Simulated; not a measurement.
# SnS2 (P6_3mc): the dielectric response by several routes, part 2 of 2

How strongly does SnS2 (P6_3mc) screen? Routes: perturbation theory, a sum over states and the RPA step of G0W0.

Linear response on LDA, plane waves, PAW. Known limits of the many-body steps: not at the basis limit; no spin-orbit coupling; coarse k mesh.

So far. Step 2 (Response to a homogeneous field): One over ε∞ averages 0.12, well under the quarter of exact exchange in PBE0, which by this rule of thumb may open the gap too far. Step 3 (Independent-particle spectrum): The sum gives ε∞ = 9.98 and 10.05 without local fields.

### 3. Independent-particle spectrum (continued)

Level of this step: independent-particle optics on LDA, plane waves, PAW.

Independent particles, no local fields, Gaussian width 0.2 eV. Loss function against photon energy; read off at these points:

| photon energy (eV) | xx=yy | zz |
| --- | --- | --- |
| 1.0 | 1.8e-5 | 0 |
| 2.0 | 0.00842 | 0.0240 |
| 3.0 | 0.0317 | 0.0927 |
| 4.0 | 0.0324 | 0.0473 |
| 5.0 | 0.0638 | 0.0513 |
| 6.0 | 0.0859 | 0.0598 |
| 7.0 | 0.114 | 0.0874 |
| 8.0 | 0.218 | 0.139 |
| 9.0 | 0.202 | 0.256 |
| 10.0 | 0.196 | 0.185 |
| 11.0 | 0.263 | 0.220 |
| 12.0 | 0.335 | 0.334 |
| 13.0 | 0.502 | 0.397 |
| 14.0 | 0.495 | 0.523 |
| 15.0 | 0.756 | 0.763 |
| 16.0 | 1.29 | 1.46 |
| 17.0 | 2.56 | 2.75 |
| 18.0 | 3.88 | 3.34 |
| 18.5 | 4.68 | 3.82 |
| 19.0 | 4.07 | 4.03 |
| 20.0 | 2.17 | 2.48 |
| 21.0 | 1.10 | 1.08 |
| 22.0 | 0.462 | 0.421 |
| 23.0 | 0.352 | 0.335 |
| 24.0 | 0.166 | 0.172 |
| 25.0 | 0.154 | 0.199 |

### 4. RPA screening from the G0W0 run

Now the one-shot GW correction: screening in the RPA, then the self-energy of the levels asked for.

This step: G0W0 on LDA, plane waves, PAW.

input.yaml

```yaml
crystal:
  lattice:
    - [3.6329521129, 0.0, 0.0]
    - [-1.8164760564, 3.1462288205, 0.0]
    - [0.0, 0.0, 11.4301507373]
  atoms:
    - { symbol: Sn, position: [0.3333333333, 0.6666666667, 0.6251043855] }
    - { symbol: Sn, position: [0.6666666667, 0.3333333333, 0.1251043855] }
    - { symbol: S, position: [0.6666666667, 0.3333333333, 0.7532371345] }
    - { symbol: S, position: [0.3333333333, 0.6666666667, 0.2532371345] }
    - { symbol: S, position: [0.0, 0.0, -0.00333952] }
    - { symbol: S, position: [0.0, 0.0, 0.49666048] }
kpoints:
  mp_grid: { grid: [6, 6, 2] }
hamiltonian:
  xc: lda
scf:
  occupations: { method: fixed }
gw:
  n_empty_bands: 839
  ecut_chi: 200.0
  qp_bands: [v2, c2]
  qp_kpoints: band_edges
  screening: { model: contour_deformation }
```

Started as:

```sh
$ dft run input.yaml --threads 3 --pin off --max-ram 92160MiB --backend cuda --events-out ev --progress --plain --runs-dir out --devices 1 --max-vram 13GiB
```

Numbers of over 12 decimals in the logs are rounded to 6 here.

Output:

```text
GPUs: using 1 of 1 available (devices: 1).
[...]
GPU FFT provider: cuFFT
GPU libraries: cuBLAS 13.8.2, cuFFT 12.4.0, cuSOLVER 12.3.4
Crystal: 6 atoms, lattice volume = 130.648 Å³
Basis set: ecut = 420 eV, 2499 PW (Γ)
Bands: 32, of which v1, the nominal top of the filled ones, is band 26 counted from 1 (25 counted from 0)
Symmetry: 12 space group operations
[...]
k-points: 14 of 72
[...]
1    28      9.4229   -12.5015    -3.8821   -16.7211  0.7637     9.7623     9.7605  root
[...]
12    25      5.7740   -17.4591     2.1231   -14.8118  0.7151     5.2398     5.2499  root
    12    26      6.5831   -18.2943     1.8533   -15.8838  0.7306     6.0186     6.0260  root
    12    27      9.3950   -11.6289    -4.0408   -16.0236  0.7477     9.7514     9.7488  root
    12    28      9.3950   -11.6289    -4.0408   -16.0236  0.7477     9.7514     9.7488  root
[key lines of the parts left out:]
SCF converged after 7 iterations
Free energy (F): -15239.583580 eV
Fermi energy:    6.978454 eV
```

Elapsed: 1.8 min, on 1 × NVIDIA H100 80GB HBM3 (shared by 6 runs) with 3 threads of AMD EPYC 7R13 (Zen 3), shared host; peak memory 3.2 GiB; 3.1 min of CPU time.

This step gave:

```
bands summed                                 : 865
RPA ε∞ on this mesh (eigenvalues)            : 7.867, 9.532, 9.532
plane waves in the screening matrix          : 837
G0W0 gap on the mesh                         : 1.733 eV
k of the valence top                         : 0, 0, 0
k of the conduction bottom                   : 0, -0.5, 0
starting gap on the mesh                     : 0.8468 eV
least direct G0W0 gap on the computed points : 2.088 eV
```

The gap on the mesh goes from 0.85 eV to 1.73 eV, a correction of +0.89 eV. Between the two edge states, bare exchange in place of the xc potential would open the gap by 6.24 eV, and correlation takes back 5.36 eV.

Mean over the mesh in bins of 0.25 1/Å. Static inverse dielectric function, diagonal against length of q+G:

length of q+G (Å⁻¹), static inverse dielectric function, diagonal and a bar from the least value:
```
     0.32      0.148 
     0.49      0.179 #
     0.98      0.301 #####
     1.24      0.382 ########
     1.50      0.460 ###########
     2.02      0.601 ################
     2.26      0.656 ##################
     2.50      0.704 ####################
     3.00      0.782 #######################
     3.25      0.814 ########################
     3.50      0.841 #########################
     4.01      0.889 ##########################
     4.25      0.908 ###########################
     4.50      0.924 ############################
     5.00      0.948 ############################
     5.25      0.957 #############################
     5.51      0.964 #############################
     6.00      0.975 #############################
     6.25      0.980 ##############################
     6.50      0.983 ##############################
     7.00      0.989 ##############################
     7.19      0.991 ##############################
```

### 5. The values together

Times are wall times on 1 × NVIDIA H100 80GB HBM3 (shared by 6 runs) with 3 threads of AMD EPYC 7R13 (Zen 3), shared host, good to a factor of about two.

| method | mesh | ε∞, low | middle | high | mean | time |
| --- | --- | --- | --- | --- | --- | --- |
| perturbation theory (local fields and xc kernel) | 6×6×2 (response on 400 points) | 7.67 | 9.24 | 9.24 | 8.71 | 38 s |
| sum over states (no local fields) | 12×12×2 | 9.98 | 9.98 | 10.05 | 10.00 | 43 s |
| RPA with local fields, on the GW mesh | 6×6×2 | 7.87 | 9.53 | 9.53 | 8.98 | 1.8 min |

### 6. What came out

```json
{
 "perturbation theory (local fields and xc kernel)": "7.67, 9.24, 9.24",
 "sum over states (no local fields)": "9.98, 9.98, 10.05",
 "RPA with local fields, on the GW mesh": "7.87, 9.53, 9.53"
}
```

In words: Mean Born effective charge: Sn1 3.92, S3 -1.96, S5 -1.95 e. The ε₂ (xx=yy) has its highest peak at 4.2 eV. The loss function (xx=yy) has its highest peak at 18.5 eV. The sum without local fields gives 10.00 in the mean against 8.71 by perturbation theory; local fields lower ε∞ and the xc kernel gives part of it back, though the sum also carries the error of its own mesh. The RPA values on the 6×6×2 mesh average 1.03 times those of perturbation theory (means 8.98 and 8.71, which can hide unlike anisotropies). Without the xc kernel RPA should lie a little lower; it lies higher here. Perturbation theory sums its response on a denser mesh of its own, so the coarser sum of the GW run is the likely cause. LDA usually puts the gap too low, which tends to raise ε∞. Ions are clamped, so the lattice part of the static constant is not in these numbers.

[Paths, hosts, dates, memory and timing lines, banners, echoed tables and standing remarks are left out of the program output.]

[Logs are printed without paths, hosts, clocks, repeated set-up lines and the standing remarks that a program may print on its own settings, such as how far it seeks lower states.]

[Runs of the session that timed out or met a known fault of the program may be left out.]

[Cells called generated may have been cut or substituted from an entry of the Crystallography Open Database or the Materials Project.]

[Hosts, paths, dates, database ids (printed as entryN), source tags and the programs' standing remarks are cut or masked in the printed files.]
